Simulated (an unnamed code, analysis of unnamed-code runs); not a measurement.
**Preparing AlN (P6_3mc) as a host crystal**

Aim: the runs on the perfect crystal AlN (P6_3mc) that a defect calculation needs first.

Program: the unnamed code. Level of theory: plane-wave PAW DFT, LDA; relaxation of the host's cell and atoms, in the first sound run; inputs show where later runs differ. Results are calculated unless marked as measured.

This is a report of a sequence of runs, with most program output left out.

## 1. The structure

It takes space group P6_3mc (No. 186, hexagonal). Conventional cell: a = 3.114 Å, b = 3.114 Å, c = 4.984 Å, α = 90.00°, β = 90.00°, γ = 120.00°. Nearest to Al lie 4 N at 1.89 to 1.90 Å. Nearest to N lie 4 Al at 1.89 to 1.90 Å. Farther neighbours and most contacts between anions are not listed.

## 2. Host cell relaxation

Lattice and positions are set free, within the symmetry that the program keeps.

cell/input.yaml

```yaml
crystal:
  lattice:
    - [3.113816, 0.0, 0.0]
    - [-1.556908, 2.6966437, 0.0]
    - [0.0, 0.0, 4.9835286]
  atoms:
    - { symbol: Al, position: [0.66666667, 0.33333333, 0.4969995] }
    - { symbol: Al, position: [0.33333333, 0.66666667, 0.9969995] }
    - { symbol: "N", position: [0.33333333, 0.66666667, 0.3790005] }
    - { symbol: "N", position: [0.66666667, 0.33333333, 0.8790005] }
basis:
  ecutwfc: 420
  xc_grid: 2
hamiltonian:
  xc: lda
kpoints:
  mp_grid: { grid: [10, 10, 6] }
scf:
  occupations: { method: fixed }
  max_iter: 100
relax:
  f_tol: 0.005
  max_steps: 60
  cell: {}
output:
  forces: true
  stress: true
checkpoint:
  write: "../cell.run"
  compress: false
  write_wavefunctions: false
  write_every: 100000
```

Started as:

```sh
dft run input.yaml --threads 4 --pin off --max-ram 7536MiB --backend cpu --events-out ev --progress --plain --runs-dir out
```

Wall time 5.5 s (4 threads of Arm Neoverse V1, shared host); peak memory 0.34 GiB.

Step by step:

```csv
step,energy less that of the first step (eV),largest force component (eV/Å),pressure (GPa),volume (Å³)
1,0.0000,0.0113,-4.89,41.85
2,-0.0137,0.0050,-2.42,41.34
3,-0.0193,0.0019,0.08,40.86
4,-0.0192,0.0011,0.00,40.87
5,-0.0157,0.0010,-0.15,40.87
6,-0.0158,0.0064,0.00,40.84
7,-0.0158,0.0001,0.00,40.84
8*,-0.0157,0.0001,0.00,40.84
```

Relaxation steps marked * repeat the geometry before them on a plane-wave basis chosen anew for their cell, so energy and pressure can jump there. The log counts 2 steps on a newly chosen plane-wave basis, not all of them marked here; energy and pressure can jump at such steps.

The run keeps the 12 symmetry operations that it works with, so distortions that break them were not tested.

```csv
"conventional cell, symmetrised",before,after,change
a (Å),3.114,3.089,-0.8 %
b (Å),3.114,3.089,-0.8 %
c (Å),4.984,4.943,-0.8 %
volume (Å³/atom),10.46,10.21,-2.4 %
```

The relaxed structure:

```xyz
4
Lattice="3.0888 0.0000 0.0000 -1.5444 2.6750 0.0000 0.0000 0.0000 4.9433" Properties=species:S:1:pos:R:3 pbc="T T T"
Al    1.5444    0.8917    2.4568
Al    0.0000    1.7833    4.9285
N     0.0000    1.7833    1.8735
N     1.5444    0.8917    4.3451
```

Numbers from this step:

* pressure: -0.004401 GPa

The relaxation ends with a largest force component of 9.8e-5 eV/Å and a pressure of 0.00 GPa.

## 3. Primitive cell on a dense mesh

A dense mesh gives the host's converged energy, against which the supercell's sampling is tested.

This step: plane-wave PAW DFT, LDA; single point of the host's primitive cell on a dense mesh (unnamed code).

dense/input.yaml

```yaml
crystal:
  lattice:
    - [3.0887711409, 0.0, 0.0]
    - [-1.5443855704, 2.6749542745, 0.0]
    - [0.0, 0.0, 4.9432714517]
  atoms:
    - { symbol: Al, position: [0.6666666667, 0.3333333333, 0.4970075495] }
    - { symbol: Al, position: [0.3333333333, 0.6666666667, 0.9970075495] }
    - { symbol: "N", position: [0.3333333333, 0.6666666667, 0.3789924505] }
    - { symbol: "N", position: [0.6666666667, 0.3333333333, 0.8789924505] }
basis:
  ecutwfc: 420
  xc_grid: 2
hamiltonian:
  xc: lda
kpoints:
  mp_grid: { grid: [10, 10, 6] }
scf:
  occupations: { method: fermi_dirac, width: 0.01 }
  max_iter: 80
```

Wall time 1.3 s (4 threads); peak memory 0.3 GiB.

## 4. Self-consistent run

This step: plane-wave PAW DFT, LDA; single point of the defect-free supercell, a test of its k-points (unnamed code).

System of this step: AlN (P6_3mc). The cell holds 96 atoms: 48 Al and 48 N. Its edges and angles: a = 10.700 Å, b = 10.700 Å, c = 9.887 Å, α = 90.0°, β = 90.0°, γ = 120.0°.

pristine.sampling/input.yaml

```yaml
crystal:
  lattice:
    - [9.2663134226, 5.3499085489, 0.0]
    - [-9.2663134226, 5.3499085489, 0.0]
    - [0.0, 0.0, 9.8865429035]
  atoms:
    - { symbol: Al, position: [0.0, 0.1666666666, 0.2485037748] }
    - { symbol: Al, position: [0.1666666666, 0.0, 0.2485037748] }
    - { symbol: Al, position: [0.3333333334, 0.3333333334, 0.2485037748] }
    - { symbol: Al, position: [0.0, 0.3333333334, 0.4985037748] }
    - { symbol: Al, position: [0.1666666666, 0.1666666666, 0.4985037748] }
    - { symbol: Al, position: [0.3333333334, 0.0, 0.4985037748] }
    - { symbol: "N", position: [0.0, 0.3333333334, 0.1894962252] }
    - { symbol: "N", position: [0.1666666666, 0.1666666666, 0.1894962252] }
    - { symbol: "N", position: [0.3333333334, 0.0, 0.1894962252] }
    - { symbol: "N", position: [0.0, 0.1666666666, 0.4394962252] }
    - { symbol: "N", position: [0.1666666666, 0.0, 0.4394962252] }
    - { symbol: "N", position: [0.3333333334, 0.3333333334, 0.4394962252] }
    - { symbol: Al, position: [0.0, 0.1666666666, 0.7485037748] }
    - { symbol: Al, position: [0.1666666666, 0.0, 0.7485037748] }
    - { symbol: Al, position: [0.3333333334, 0.3333333334, 0.7485037748] }
    - { symbol: Al, position: [0.0, 0.3333333334, 0.9985037748] }
    - { symbol: Al, position: [0.1666666666, 0.1666666666, 0.9985037748] }
    - { symbol: Al, position: [0.3333333334, 0.0, 0.9985037748] }
    - { symbol: "N", position: [0.0, 0.3333333334, 0.6894962252] }
    - { symbol: "N", position: [0.1666666666, 0.1666666666, 0.6894962252] }
    - { symbol: "N", position: [0.3333333334, 0.0, 0.6894962252] }
    - { symbol: "N", position: [0.0, 0.1666666666, 0.9394962252] }
    - { symbol: "N", position: [0.1666666666, 0.0, 0.9394962252] }
    - { symbol: "N", position: [0.3333333334, 0.3333333334, 0.9394962252] }
    - { symbol: Al, position: [0.0, 0.6666666666, 0.2485037748] }
    - { symbol: Al, position: [0.1666666666, 0.5, 0.2485037748] }
    - { symbol: Al, position: [0.3333333334, 0.8333333333, 0.2485037748] }
    - { symbol: Al, position: [0.0, 0.8333333333, 0.4985037748] }
    - { symbol: Al, position: [0.1666666666, 0.6666666666, 0.4985037748] }
    - { symbol: Al, position: [0.3333333334, 0.5, 0.4985037748] }
    - { symbol: "N", position: [0.0, 0.8333333333, 0.1894962252] }
    - { symbol: "N", position: [0.1666666666, 0.6666666666, 0.1894962252] }
    - { symbol: "N", position: [0.3333333334, 0.5, 0.1894962252] }
    - { symbol: "N", position: [0.0, 0.6666666666, 0.4394962252] }
    - { symbol: "N", position: [0.1666666666, 0.5, 0.4394962252] }
    - { symbol: "N", position: [0.3333333334, 0.8333333333, 0.4394962252] }
    - { symbol: Al, position: [0.0, 0.6666666666, 0.7485037748] }
    - { symbol: Al, position: [0.1666666666, 0.5, 0.7485037748] }
    - { symbol: Al, position: [0.3333333334, 0.8333333333, 0.7485037748] }
    - { symbol: Al, position: [0.0, 0.8333333333, 0.9985037748] }
    - { symbol: Al, position: [0.1666666666, 0.6666666666, 0.9985037748] }
    - { symbol: Al, position: [0.3333333334, 0.5, 0.9985037748] }
    - { symbol: "N", position: [0.0, 0.8333333333, 0.6894962252] }
    - { symbol: "N", position: [0.1666666666, 0.6666666666, 0.6894962252] }
    - { symbol: "N", position: [0.3333333334, 0.5, 0.6894962252] }
    - { symbol: "N", position: [0.0, 0.6666666666, 0.9394962252] }
    - { symbol: "N", position: [0.1666666666, 0.5, 0.9394962252] }
    - { symbol: "N", position: [0.3333333334, 0.8333333333, 0.9394962252] }
    - { symbol: Al, position: [0.5, 0.1666666666, 0.2485037748] }
    - { symbol: Al, position: [0.6666666666, 0.0, 0.2485037748] }
    - { symbol: Al, position: [0.8333333333, 0.3333333334, 0.2485037748] }
    - { symbol: Al, position: [0.5, 0.3333333334, 0.4985037748] }
    - { symbol: Al, position: [0.6666666666, 0.1666666666, 0.4985037748] }
    - { symbol: Al, position: [0.8333333333, 0.0, 0.4985037748] }
    - { symbol: "N", position: [0.5, 0.3333333334, 0.1894962252] }
    - { symbol: "N", position: [0.6666666666, 0.1666666666, 0.1894962252] }
    - { symbol: "N", position: [0.8333333333, 0.0, 0.1894962252] }
    - { symbol: "N", position: [0.5, 0.1666666666, 0.4394962252] }
    - { symbol: "N", position: [0.6666666666, 0.0, 0.4394962252] }
    - { symbol: "N", position: [0.8333333333, 0.3333333334, 0.4394962252] }
    - { symbol: Al, position: [0.5, 0.1666666666, 0.7485037748] }
    - { symbol: Al, position: [0.6666666666, 0.0, 0.7485037748] }
    - { symbol: Al, position: [0.8333333333, 0.3333333334, 0.7485037748] }
    - { symbol: Al, position: [0.5, 0.3333333334, 0.9985037748] }
    - { symbol: Al, position: [0.6666666666, 0.1666666666, 0.9985037748] }
    - { symbol: Al, position: [0.8333333333, 0.0, 0.9985037748] }
    - { symbol: "N", position: [0.5, 0.3333333334, 0.6894962252] }
    - { symbol: "N", position: [0.6666666666, 0.1666666666, 0.6894962252] }
    - { symbol: "N", position: [0.8333333333, 0.0, 0.6894962252] }
    - { symbol: "N", position: [0.5, 0.1666666666, 0.9394962252] }
    - { symbol: "N", position: [0.6666666666, 0.0, 0.9394962252] }
    - { symbol: "N", position: [0.8333333333, 0.3333333334, 0.9394962252] }
    - { symbol: Al, position: [0.5, 0.6666666666, 0.2485037748] }
    - { symbol: Al, position: [0.6666666666, 0.5, 0.2485037748] }
    - { symbol: Al, position: [0.8333333333, 0.8333333333, 0.2485037748] }
    - { symbol: Al, position: [0.5, 0.8333333333, 0.4985037748] }
    - { symbol: Al, position: [0.6666666666, 0.6666666666, 0.4985037748] }
    - { symbol: Al, position: [0.8333333333, 0.5, 0.4985037748] }
    - { symbol: "N", position: [0.5, 0.8333333333, 0.1894962252] }
    - { symbol: "N", position: [0.6666666666, 0.6666666666, 0.1894962252] }
    - { symbol: "N", position: [0.8333333333, 0.5, 0.1894962252] }
    - { symbol: "N", position: [0.5, 0.6666666666, 0.4394962252] }
    - { symbol: "N", position: [0.6666666666, 0.5, 0.4394962252] }
    - { symbol: "N", position: [0.8333333333, 0.8333333333, 0.4394962252] }
    - { symbol: Al, position: [0.5, 0.6666666666, 0.7485037748] }
    - { symbol: Al, position: [0.6666666666, 0.5, 0.7485037748] }
    - { symbol: Al, position: [0.8333333333, 0.8333333333, 0.7485037748] }
    - { symbol: Al, position: [0.5, 0.8333333333, 0.9985037748] }
    - { symbol: Al, position: [0.6666666666, 0.6666666666, 0.9985037748] }
    - { symbol: Al, position: [0.8333333333, 0.5, 0.9985037748] }
    - { symbol: "N", position: [0.5, 0.8333333333, 0.6894962252] }
    - { symbol: "N", position: [0.6666666666, 0.6666666666, 0.6894962252] }
    - { symbol: "N", position: [0.8333333333, 0.5, 0.6894962252] }
    - { symbol: "N", position: [0.5, 0.6666666666, 0.9394962252] }
    - { symbol: "N", position: [0.6666666666, 0.5, 0.9394962252] }
    - { symbol: "N", position: [0.8333333333, 0.8333333333, 0.9394962252] }
basis:
  ecutwfc: 420
  xc_grid: 2
hamiltonian:
  xc: lda
kpoints:
  mp_grid: { grid: [1, 1, 1] }
scf:
  occupations: { method: fermi_dirac, width: 0.01 }
  max_iter: 80
```

It took 3.8 s on 4 threads; peak memory 0.99 GiB.

This step gave:

```yaml
energy_over_dense_mesh: 0.004443 eV/atom
```

## 5. Defect free supercell relaxed from its symmetric sites

This cell, the one that will hold the defects, is built from the relaxed host. Its coarser k-points can move the atoms a little, so it is relaxed from the symmetric sites, as the reference for the test of stability.

This step: plane-wave PAW DFT, LDA; relaxation of the defect-free supercell from its symmetric sites (unnamed code).

pristine.symmetric/input.yaml, as its differences from pristine.sampling/input.yaml of step 4:

```diff
@@ -112 +112,12 @@
   max_iter: 80
+output:
+  forces: true
+relax:
+  f_tol: 0.01
+  max_steps: 60
+  escape_saddle: false
+checkpoint:
+  write: "../pristine.symmetric.run"
+  compress: false
+  write_wavefunctions: false
+  write_every: 100000
```

The job ended after 8.8 s (4 threads; peak memory 1 GiB; 31 s of CPU time).

No atom moved by 0.005 Å in the relaxation.

## 6. Defect free supercell relaxed from displaced atoms

This step: plane-wave PAW DFT, LDA; relaxation of the defect-free supercell from random displacements, a test of the host's stability (unnamed code).

pristine.rattled/input.yaml, as its differences from pristine.symmetric/input.yaml of step 5:

```diff
@@ -116,6 +116,6 @@
   f_tol: 0.01
-  max_steps: 60
-  escape_saddle: false
+  max_steps: 120
+  random_displacement: { amplitude: 0.08, seed: 57 }
 checkpoint:
-  write: "../pristine.symmetric.run"
+  write: "../pristine.rattled.run"
   compress: false
```

It took 24 s on 4 threads; peak memory 1 GiB.

The steps of the relaxation:

```csv
step,energy less that of the first step (eV),largest force component (eV/Å)
1,0.0000,4.2609
2,-4.7957,2.1293
3,-7.1517,0.0243
4,-7.1517,0.0242
5,-7.1521,0.0004
```

The relaxation ends 75 meV an atom lower than the displaced start, with a largest force component of 4.3e-4 eV/Å.

## 7. What came out

* primitive cell vectors, lengths: 3.089, 3.089, 4.943 Å
* supercell relaxed in its symmetry less the displaced and relaxed one: 0.000 eV
* energy an atom at the zone centre alone less that on the dense mesh: 0.004 eV

Step 2: The cell shrank by 2.4 % in volume. Step 6: The energy fell by 7.152 eV from the randomly displaced start; the atoms end within 0.005 Å of the sites as typed, once the mean shift is taken out. The displaced cell ends within 0.01 eV of the symmetric one relaxed in its symmetry, so no lower structure shows in this supercell. All at zero temperature.

[Logs are printed without paths, hosts, clocks, repeated set-up lines and the standing remarks that a program may print on its own settings, such as how far it seeks lower states.]

[Hosts, paths, dates, database ids (printed as entryN), source tags and the programs' standing remarks are cut or masked in the printed files.]

[Runs of the host that timed out are not shown.]

[For some hosts the program warned that the k-mesh of the response run may be too coarse for force constants and the static dielectric constant; such warnings are not always shown.]
